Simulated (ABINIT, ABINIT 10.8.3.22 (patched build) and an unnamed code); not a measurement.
**Excitons of RbBr (Pm-3m): kernels and approximations**

Wanted: excitons and ε₂ of RbBr (Pm-3m), with cost.

Program: ABINIT 10.8.3.22 (patched build) and the unnamed code. Level of theory: LDA and many-body steps on it, plane waves. Results are calculated unless marked as measured.

This is a report of a sequence of runs, with most program output left out.

**1. Starting point**

Symmetry: Pm-3m, No. 221, cubic system. The conventional cell has a = 4.126 Å, b = 4.126 Å, c = 4.126 Å, α = 90.00°, β = 90.00°, γ = 90.00°. Rb has 8 Br at 3.57 Å nearest. Nearest to Br lie 8 Rb at 3.57 Å. Farther neighbours and most contacts between anions are not listed.

The cell and positions are those that the Materials Project relaxed with its own functionals (PBE, PBE+U or r2SCAN), kept fixed. This is not the form that RbBr usually takes at ambient conditions.

**2. Empty states on the mesh, 4×4×4 mesh, 46 bands**

This step: ABINIT 10.8.3.22 (patched build); DFT, LDA, plane waves, norm-conserving pseudopotentials.

The sums over transitions need many empty states on a uniform mesh; this step solves for them.

Input file run.abi:

```
acell 3*1.0 Angstrom
rprim 
  4.126077300000 0.000000000000 0.000000000000
  0.000000000000 4.126077300000 0.000000000000
  0.000000000000 0.000000000000 4.126077300000
ntypat 2
znucl 37 35
natom 2
typat 1 2
xred 
  0.000000000000 0.000000000000 0.000000000000
  0.500000000000 0.500000000000 0.500000000000
pp_dirpath "pseudos"
pseudos "Rb.upf, Br.upf"
ecut 18
ngkpt 4 4 4
nshiftk 1
shiftk 0 0 0
kptopt 1
chksymbreak 0
iscf -2
irdden 1
istwfk *1
nband 46
nbdbuf 4
tolwfr 1e-09
nstep 60
prtvol 0
indata_prefix "in"
outdata_prefix "out"
tmpdata_prefix "tmp"
```

Command:

```sh
$ abinit run.abi > log
```

Numbers from this step:

```
gap                                                           : 3.673 eV
k of the valence top                                          : 0.5, 0.5, 0
k of the conduction bottom                                    : 0, 0, 0
least direct gap                                              : 3.832 eV
k points computed                                             : 10
lowest point of the top converged band, above the valence top : 30.42 eV
```

On this mesh the gap is 3.673 eV.

The density comes from a self-consistent run that is not shown.

**3. Screening, 4×4×4 mesh, 42 bands, screening to 98 eV**

The RPA dielectric matrix is built and inverted for each q.

This step: RPA screening on LDA, plane waves, norm-conserving pseudopotentials.

Edit run.abi of step 2 so:

```diff
@@ -20,10 +20,11 @@
 chksymbreak 0
-iscf -2
-irdden 1
 istwfk *1
-nband 46
-nbdbuf 4
-tolwfr 1e-09
-nstep 60
-prtvol 0
+occopt 1
+irdwfk 1
+optdriver 3
+nband 42
+ecuteps 3.6
+inclvkb 2
+awtr 1
+symchi 1
 indata_prefix "in"
```

Command:

```sh
$ abinit run.abi > log
```

Numbers from this step:

```yaml
eps_infinity_with_local_fields_on_this_mesh_along_the_program_s_q_direction: 2.853
the_same_without_local_fields: 3.385
plasma_frequency: 17.72 eV
plane_waves_in_the_screening_matrix: 171
```

Local fields lower ε∞ by 16 %. On a Γ-centred mesh this coarse the value itself is usually too large, while a short band sum pulls it down.

**4. Self-energy, 4×4×4 mesh, 42 bands, screening to 98 eV**

The self-energy is evaluated for the states that the input lists, and the levels follow from it, in one-shot runs by the linearised quasiparticle equation.

This step: G0W0 on LDA, plane waves, norm-conserving pseudopotentials.

Edit run.abi of step 3 so:

```diff
@@ -23,8 +23,17 @@
 irdwfk 1
-optdriver 3
+optdriver 4
 nband 42
+gwcalctyp 0
+ecutsigx 18
+symsigma 1
+nkptgw 2
+kptgw 
+  0.5000000000 0.5000000000 0.0000000000
+  0.0000000000 0.0000000000 0.0000000000
+bdgw 
+  6 10
+  6 11
 ecuteps 3.6
-inclvkb 2
-awtr 1
-symchi 1
+irdscr 1
+ppmodel 1
 indata_prefix "in"
```

Command:

```sh
$ abinit run.abi > log
```

Numbers from this step:

- G0W0 gap on the points computed: 6.093 eV
- starting gap on the mesh: 3.673 eV
- k of the valence top: 0.5, 0.5, 0
- k of the conduction bottom: 0, 0, 0
- least direct G0W0 gap on the computed points: 6.273 eV

The gap on the mesh goes from 3.67 eV to 6.09 eV, a correction of +2.42 eV.

The gap opens by 2.420 eV; the next steps shift the empty bands rigidly by 2.420 eV.

**5. Excitons**

Light makes an electron and a hole together. The Bethe-Salpeter equation adds their screened attraction and their exchange, in a window of bands around the gap.

This step: Bethe-Salpeter equation on LDA with a scissors shift, plane waves, norm-conserving pseudopotentials.

Edit run.abi of step 4 so:

```diff
@@ -23,17 +23,17 @@
 irdwfk 1
-optdriver 4
-nband 42
-gwcalctyp 0
-ecutsigx 18
-symsigma 1
-nkptgw 2
-kptgw 
-  0.5000000000 0.5000000000 0.0000000000
-  0.0000000000 0.0000000000 0.0000000000
-bdgw 
-  6 10
-  6 11
+optdriver 99
+bs_calctype 1
+mbpt_sciss 2.420 eV
+bs_loband 6
+nband 14
+bs_exchange_term 1
+bs_coulomb_term 11
+bs_coupling 0
+bs_algorithm 1
+bs_freq_mesh 0 12 0.1 eV
+zcut 0.15 eV
 ecuteps 3.6
+ecutwfn 12
+inclvkb 2
 irdscr 1
-ppmodel 1
 indata_prefix "in"
```

Command:

```sh
$ abinit run.abi > log
```

This step gave:

```yaml
direct_gap_of_the_transition_levels: 6.252 eV
transitions_in_the_window: 1152
first_strong_exciton_over_a_fiftieth_of_the_strongest_listed: 5.346 eV
lowest_state: 5.346 eV
binding_of_the_lowest_state_below_the_direct_gap: 0.9060 eV
coulomb_term_of_one_mesh_cell: 0.8685 eV
```

The binding is 1.0 times the screened Coulomb term of one mesh cell (0.87 eV), so it is not shown settled.

The lowest state lies at 5.346 eV, 0.906 eV under the direct gap.

Lines within 3 meV are set at the lowest of them, and the highest group, which the list may cut short, is left out. Lines of the exciton spectrum (strongest = 100):

| position (eV) | lines merged | oscillator strength, relative |
| --- | --- | --- |
| 5.346 | 3 | 44 |
| 6.492 | 3 | 100 |
| 6.523 | 1 | 0.0 |
| 6.529 | 2 | 0.1 |
| 6.763 | 6 | 0.0 |

The ε₂ has structure finer than the step of the table below, so its rows give means over 0.5 eV, whole bins alone (the curve runs from 0 to 11.9 eV). Peaks (eV: height): BSE 5.30: 2.86, 6.50: 7.02, 7.60: 3.31, 9.40: 3.73, 10.40: 4.53; no electron-hole interaction 6.30: 1.08, 7.60: 2.66, 9.00: 5.42, 9.70: 3.72, 10.20: 4.85, 11.10: 4.75, 11.70: 3.82; Kohn-Sham, no shift 3.80: 1.12, 5.20: 2.72, 6.50: 5.36, 7.30: 3.81, 7.80: 4.80, 8.70: 4.77, 9.30: 3.91.

Mean over the three Cartesian directions of q; broadening 0.15 eV; transition window only. Limits: finite bands, cutoff and mesh; no spin-orbit coupling; coarse k mesh; exciton not shown settled in the k mesh. Table of ε₂ by photon energy; means over each step:

| photon energy (eV) | BSE | no electron-hole interaction | Kohn-Sham, no shift |
| --- | --- | --- | --- |
| 0.5 | 0.00390 | 0.00218 | 0.00592 |
| 1.0 | 0.00802 | 0.00444 | 0.0125 |
| 1.5 | 0.0127 | 0.00692 | 0.0204 |
| 2.0 | 0.0185 | 0.00971 | 0.0311 |
| 2.5 | 0.0260 | 0.0129 | 0.0482 |
| 3.0 | 0.0366 | 0.0169 | 0.0870 |
| 3.5 | 0.0536 | 0.0220 | 0.353 |
| 4.0 | 0.0854 | 0.0290 | 0.657 |
| 4.5 | 0.171 | 0.0394 | 0.320 |
| 5.0 | 0.830 | 0.0576 | 1.37 |
| 5.5 | 1.76 | 0.104 | 2.32 |
| 6.0 | 1.06 | 0.491 | 3.82 |
| 6.5 | 4.47 | 0.551 | 4.64 |
| 7.0 | 2.53 | 0.361 | 3.20 |
| 7.5 | 2.98 | 1.66 | 3.51 |
| 8.0 | 2.41 | 2.50 | 3.39 |
| 8.5 | 2.05 | 3.99 | 3.46 |
| 9.0 | 2.38 | 4.40 | 3.37 |
| 9.5 | 2.91 | 3.31 | 3.02 |
| 10.0 | 2.11 | 3.65 | 1.82 |
| 10.5 | 3.68 | 3.05 | 0.760 |
| 11.0 | 3.07 | 3.75 | 0.357 |
| 11.5 | 2.30 | 3.28 | 0.119 |

**6. Triplet (no exchange term)**

Edit run.abi of step 5 so:

```diff
@@ -27,4 +27,4 @@
 bs_loband 6
-nband 14
-bs_exchange_term 1
+nband 11
+bs_exchange_term 0
 bs_coulomb_term 11
@@ -32,3 +32,3 @@
 bs_algorithm 1
-bs_freq_mesh 0 12 0.1 eV
+bs_freq_mesh 0 10 0.1 eV
 zcut 0.15 eV
```

Command:

```sh
$ abinit run.abi > log
```

The lowest triplet lies at 5.315 eV; without spin-orbit coupling triplets are dark, so no spectrum is read.

**7. Beyond Tamm-Dancoff**

Edit run.abi of step 6 so:

```diff
@@ -28,5 +28,5 @@
 nband 11
-bs_exchange_term 0
+bs_exchange_term 1
 bs_coulomb_term 11
-bs_coupling 0
+bs_coupling 1
 bs_algorithm 1
```

Command:

```sh
$ abinit run.abi > log
```

This step gave:

* direct gap of the transition levels: 6.252 eV
* transitions in the window: 576
* lowest state: 5.35 eV
* binding of the lowest state below the direct gap: 0.9016 eV
* Coulomb term of one mesh cell: 0.8685 eV

The binding is 1.0 times the screened Coulomb term of one mesh cell (0.87 eV), so it is not shown settled.

The lowest state lies at 5.350 eV, 0.902 eV under the direct gap.

Mean over the three Cartesian directions of q; broadening 0.15 eV; transition window only. Limits: finite bands, cutoff and mesh; no spin-orbit coupling; coarse k mesh; exciton not shown settled in the k mesh. ε₂ against photon energy; read off at these points:

| photon energy (eV) | BSE | no electron-hole interaction | Kohn-Sham, no shift |
| --- | --- | --- | --- |
| 0.00 | 0 | 0 | 0 |
| 0.30 | 0.002 | 0.0011 | 0.0031 |
| 0.50 | 0.0033 | 0.0018 | 0.0052 |
| 0.80 | 0.0054 | 0.003 | 0.0086 |
| 1.10 | 0.0076 | 0.0042 | 0.0123 |
| 1.40 | 0.01 | 0.0054 | 0.0165 |
| 1.60 | 0.0118 | 0.0063 | 0.0197 |
| 1.90 | 0.0148 | 0.0077 | 0.0255 |
| 2.20 | 0.0182 | 0.0093 | 0.033 |
| 2.40 | 0.0209 | 0.0105 | 0.0395 |
| 2.70 | 0.0257 | 0.0124 | 0.0534 |
| 3.00 | 0.0318 | 0.0146 | 0.0776 |
| 3.20 | 0.0369 | 0.0162 | 0.109 |
| 3.50 | 0.0468 | 0.0191 | 0.248 |
| 3.80 | 0.0611 | 0.0226 | 1.11 |
| 4.10 | 0.0837 | 0.027 | 0.380 |
| 4.30 | 0.107 | 0.0305 | 0.263 |
| 4.60 | 0.175 | 0.0374 | 0.319 |
| 4.90 | 0.372 | 0.0472 | 0.703 |
| 5.10 | 0.862 | 0.0565 | 1.91 |
| 5.30 | 2.68 | 0.07 | 2.22 |
| 5.40 | 2.66 | 0.0794 | 1.84 |
| 5.70 | 0.713 | 0.132 | 3.10 |
| 5.90 | 0.649 | 0.234 | 3.69 |
| 6.20 | 1.45 | 1.05 | 3.89 |
| 6.50 | 6.55 | 0.411 | 5.32 |
| 6.80 | 2.23 | 0.263 | 2.66 |
| 7.00 | 2.25 | 0.312 | 3.24 |
| 7.30 | 3.08 | 0.653 | 3.71 |
| 7.60 | 3.15 | 2.64 | 2.87 |
| 7.80 | 2.20 | 1.87 | 4.41 |
| 8.10 | 2.58 | 2.92 | 2.33 |
| 8.40 | 1.65 | 4.07 | 1.63 |
| 8.60 | 2.07 | 3.79 | 1.18 |
| 8.90 | 2.32 | 5.17 | 0.965 |
| 9.20 | 2.18 | 2.77 | 0.582 |
| 9.40 | 3.33 | 3.11 | 0.565 |
| 9.50 | 2.81 | 3.49 | 0.467 |
| 9.70 | 1.90 | 3.62 | 0.234 |
| 10.00 | 1.10 | 2.76 | 0.116 |

**8. RPA with local fields (no direct term)**

Edit run.abi of step 7 so:

```diff
@@ -27,8 +27,8 @@
 bs_loband 6
-nband 11
+nband 14
 bs_exchange_term 1
-bs_coulomb_term 11
-bs_coupling 1
-bs_algorithm 1
-bs_freq_mesh 0 10 0.1 eV
+bs_coulomb_term 0
+bs_coupling 0
+bs_algorithm 2
+bs_freq_mesh 0 12 0.1 eV
 zcut 0.15 eV
@@ -38,2 +38,4 @@
 irdscr 1
+bs_haydock_niter 300
+bs_haydock_tol -0.02 0
 indata_prefix "in"
```

Command:

```sh
$ abinit run.abi > log
```

This step gave:

```yaml
direct_gap_of_the_transition_levels: 6.252 eV
transitions_in_the_window: 1152
```

**9. Dielectric constant by perturbation theory**

This step: unnamed code; DFT, LDA, linear response to an electric field, plane waves, PAW.

The response to a uniform field gives ε∞, a yardstick for the screening that GW builds on its mesh.

Input file input.yaml:

```yaml
crystal:
  lattice:
    - [4.1260773, 0.0, 0.0]
    - [0.0, 4.1260773, 0.0]
    - [0.0, 0.0, 4.1260773]
  atoms:
    - { symbol: Rb, position: [0.0, 0.0, 0.0] }
    - { symbol: Br, position: [0.5, 0.5, 0.5] }
kpoints:
  mp_grid: { grid: [6, 6, 6] }
hamiltonian:
  xc: lda
scf:
  occupations: { method: fixed }
dielectric: {}
```

Command:

```sh
$ dft run input.yaml --threads 1 --pin off --max-ram 1382MiB --backend cpu --events-out ev --progress --plain --runs-dir out
```

Elapsed: 12 s, on 1 thread; peak memory 0.39 GiB.

The field response gives a mean ε∞ of 2.97, which the model screening below takes as its input.

**10. Model screening**

This step: ABINIT 10.8.3.22 (patched build); Bethe-Salpeter equation on LDA with a scissors shift, plane waves, norm-conserving pseudopotentials.

Edit run.abi of step 8 so:

```diff
@@ -29,3 +29,3 @@
 bs_exchange_term 1
-bs_coulomb_term 0
+bs_coulomb_term 21
 bs_coupling 0
@@ -37,3 +37,4 @@
 inclvkb 2
-irdscr 1
+mdf_epsinf 2.97
+irdden 1
 bs_haydock_niter 300
```

Command:

```sh
$ abinit run.abi > log
```

Numbers from this step:

- direct gap of the transition levels: 6.252 eV
- transitions in the window: 1152
- Coulomb term of one mesh cell: 0.8334 eV

The ε₂ has structure finer than the step of the table below, so its rows give means over 0.5 eV, whole bins alone (the curve runs from 0 to 11.9 eV). Peaks (eV: height): BSE 5.40: 2.56, 6.60: 6.16, 7.30: 3.66, 9.40: 3.83, 10.50: 4.33; no electron-hole interaction 6.30: 1.08, 7.60: 2.66, 9.00: 5.42, 9.70: 3.72, 10.20: 4.85, 11.10: 4.75, 11.70: 3.82; Kohn-Sham, no shift 3.80: 1.12, 5.20: 2.72, 6.50: 5.36, 7.30: 3.81, 7.80: 4.80, 8.70: 4.77, 9.30: 3.91.

Mean over the three Cartesian directions of q; broadening 0.15 eV; transition window only. Limits: finite bands, cutoff and mesh; no spin-orbit coupling; coarse k mesh; exciton not shown settled in the k mesh. Table of ε₂ by photon energy; means over each step:

| photon energy (eV) | BSE | no electron-hole interaction | Kohn-Sham, no shift |
| --- | --- | --- | --- |
| 0.5 | 0.00354 | 0.00218 | 0.00592 |
| 1.0 | 0.00731 | 0.00444 | 0.0125 |
| 1.5 | 0.0115 | 0.00692 | 0.0204 |
| 2.0 | 0.0167 | 0.00971 | 0.0311 |
| 2.5 | 0.0232 | 0.0129 | 0.0482 |
| 3.0 | 0.0324 | 0.0169 | 0.0870 |
| 3.5 | 0.0464 | 0.0220 | 0.353 |
| 4.0 | 0.0716 | 0.0290 | 0.657 |
| 4.5 | 0.134 | 0.0394 | 0.320 |
| 5.0 | 0.529 | 0.0576 | 1.37 |
| 5.5 | 1.56 | 0.104 | 2.32 |
| 6.0 | 0.701 | 0.491 | 3.82 |
| 6.5 | 3.61 | 0.551 | 4.64 |
| 7.0 | 2.74 | 0.361 | 3.20 |
| 7.5 | 3.33 | 1.66 | 3.51 |
| 8.0 | 2.67 | 2.50 | 3.39 |
| 8.5 | 2.02 | 3.99 | 3.46 |
| 9.0 | 2.23 | 4.40 | 3.37 |
| 9.5 | 2.96 | 3.31 | 3.02 |
| 10.0 | 1.92 | 3.65 | 1.82 |
| 10.5 | 3.64 | 3.05 | 0.760 |
| 11.0 | 3.45 | 3.75 | 0.357 |
| 11.5 | 2.71 | 3.28 | 0.119 |

**11. Empty states on the mesh, 4×4×4 mesh, 22 bands**

This step: DFT, LDA, plane waves, norm-conserving pseudopotentials.

Input file run.abi:

```
acell 3*1.0 Angstrom
rprim 
  4.126077300000 0.000000000000 0.000000000000
  0.000000000000 4.126077300000 0.000000000000
  0.000000000000 0.000000000000 4.126077300000
ntypat 2
znucl 37 35
natom 2
typat 1 2
xred 
  0.000000000000 0.000000000000 0.000000000000
  0.500000000000 0.500000000000 0.500000000000
pp_dirpath "pseudos"
pseudos "Rb.upf, Br.upf"
ecut 18
ngkpt 4 4 4
nshiftk 1
shiftk 0.11 0.21 0.31
kptopt 3
chksymbreak 0
iscf -2
irdden 1
istwfk *1
nband 22
nbdbuf 4
tolwfr 1e-09
nstep 60
prtvol 0
indata_prefix "in"
outdata_prefix "out"
tmpdata_prefix "tmp"
```

Command:

```sh
$ abinit run.abi > log
```

Numbers from this step:

* gap: 3.970 eV
* k of the valence top: 0.0275, -0.4475, -0.4225
* k of the conduction bottom: 0.0275, 0.0525, 0.0775
* least direct gap: 4.112 eV
* k points computed: 64
* lowest point of the top converged band, above the valence top: 12.02 eV

On this mesh the gap is 3.970 eV.

**12. Shifted k mesh (4×4×4)**

This step: Bethe-Salpeter equation on LDA with a scissors shift, plane waves, norm-conserving pseudopotentials.

Edit run.abi of step 11 so:

```diff
@@ -20,10 +20,23 @@
 chksymbreak 0
-iscf -2
+istwfk *1
+occopt 1
+irdwfk 1
+optdriver 99
+bs_calctype 1
+mbpt_sciss 2.420 eV
+bs_loband 6
+nband 14
+bs_exchange_term 1
+bs_coulomb_term 21
+bs_coupling 0
+bs_algorithm 2
+bs_freq_mesh 0 13 0.1 eV
+zcut 0.15 eV
+ecuteps 3
+ecutwfn 12
+inclvkb 2
+mdf_epsinf 2.97
 irdden 1
-istwfk *1
-nband 22
-nbdbuf 4
-tolwfr 1e-09
-nstep 60
-prtvol 0
+bs_haydock_niter 300
+bs_haydock_tol -0.02 0
 indata_prefix "in"
```

Command:

```sh
$ abinit run.abi > log
```

Numbers from this step:

```
direct gap of the transition levels : 6.532 eV
transitions in the window           : 1152
Coulomb term of one mesh cell       : 0.8334 eV
```

The ε₂ has structure finer than the step of the table below, so its rows give means over 0.5 eV, whole bins alone (the curve runs from 0 to 13 eV). Peaks (eV: height): BSE 5.70: 2.66, 7.10: 4.82, 7.80: 5.12, 9.40: 3.06, 10.50: 4.32; no electron-hole interaction 9.00: 5.37, 11.60: 4.43; Kohn-Sham, no shift 6.60: 5.36, 9.20: 4.42.

Mean over the three Cartesian directions of q; broadening 0.15 eV; transition window only. Limits: finite bands, cutoff and mesh; no spin-orbit coupling; coarse k mesh; exciton not shown settled in the k mesh. Table of ε₂ by photon energy; means over each step:

| photon energy (eV) | BSE | no electron-hole interaction | Kohn-Sham, no shift |
| --- | --- | --- | --- |
| 0.5 | 0.00360 | 0.00208 | 0.00545 |
| 1.0 | 0.00743 | 0.00424 | 0.0114 |
| 1.5 | 0.0117 | 0.00658 | 0.0184 |
| 2.0 | 0.0169 | 0.00918 | 0.0274 |
| 2.5 | 0.0233 | 0.0122 | 0.0404 |
| 3.0 | 0.0321 | 0.0159 | 0.0627 |
| 3.5 | 0.0450 | 0.0205 | 0.122 |
| 4.0 | 0.0663 | 0.0265 | 0.531 |
| 4.5 | 0.109 | 0.0351 | 0.665 |
| 5.0 | 0.239 | 0.0483 | 0.998 |
| 5.5 | 1.38 | 0.0726 | 1.76 |
| 6.0 | 1.74 | 0.148 | 3.46 |
| 6.5 | 2.43 | 0.606 | 5.09 |
| 7.0 | 3.75 | 0.697 | 4.00 |
| 7.5 | 3.73 | 1.06 | 3.47 |
| 8.0 | 3.67 | 2.01 | 3.03 |
| 8.5 | 2.35 | 3.77 | 2.95 |
| 9.0 | 2.35 | 5.10 | 4.20 |
| 9.5 | 2.72 | 3.82 | 3.07 |
| 10.0 | 2.12 | 3.43 | 1.58 |
| 10.5 | 3.73 | 2.95 | 0.933 |
| 11.0 | 2.91 | 3.10 | 0.350 |
| 11.5 | 1.56 | 4.24 | 0.148 |
| 12.0 | 0.960 | 2.75 | 0.0766 |
| 12.5 | 0.446 | 1.45 | 0.0514 |

**13. Empty states on the mesh, 6×6×6 mesh, 22 bands**

This step: DFT, LDA, plane waves, norm-conserving pseudopotentials.

Input file run.abi:

```
acell 3*1.0 Angstrom
rprim 
  4.126077300000 0.000000000000 0.000000000000
  0.000000000000 4.126077300000 0.000000000000
  0.000000000000 0.000000000000 4.126077300000
ntypat 2
znucl 37 35
natom 2
typat 1 2
xred 
  0.000000000000 0.000000000000 0.000000000000
  0.500000000000 0.500000000000 0.500000000000
pp_dirpath "pseudos"
pseudos "Rb.upf, Br.upf"
ecut 18
ngkpt 6 6 6
nshiftk 1
shiftk 0.11 0.21 0.31
kptopt 3
chksymbreak 0
iscf -2
irdden 1
istwfk *1
nband 22
nbdbuf 4
tolwfr 1e-09
nstep 60
prtvol 0
indata_prefix "in"
outdata_prefix "out"
tmpdata_prefix "tmp"
```

Command:

```sh
$ abinit run.abi > log
```

Numbers from this step:

* gap: 3.810 eV
* k of the valence top: 0.0183, -0.465, -0.4483
* k of the conduction bottom: 0.0183, 0.035, 0.0517
* least direct gap: 3.961 eV
* k points computed: 216
* lowest point of the top converged band, above the valence top: 11.86 eV

On this mesh the gap is 3.810 eV.

(Continued in part 2 of 2.)

[Paths, hosts, dates, memory and timing lines, banners, echoed tables and standing remarks are left out of the program output.]

[Logs are printed without paths, hosts, clocks, repeated set-up lines and the standing remarks that a program may print on its own settings, such as how far it seeks lower states.]

[Runs of the session that timed out or met a known fault of the program may be left out.]

[Hosts, paths, dates, database ids (printed as entryN), source tags and the programs' standing remarks are cut or masked in the printed files.]

[G0W0 gaps are taken among the corrected bands and points alone; a level outside them can change the order at an edge.]

[Where the unnamed code stands beside ABINIT at settings called matched, ABINIT's density can come from a denser mesh and the files from another edition; pairs whose starting gaps differed by over 0.03 eV were left out, so agreement reads better than it is.]
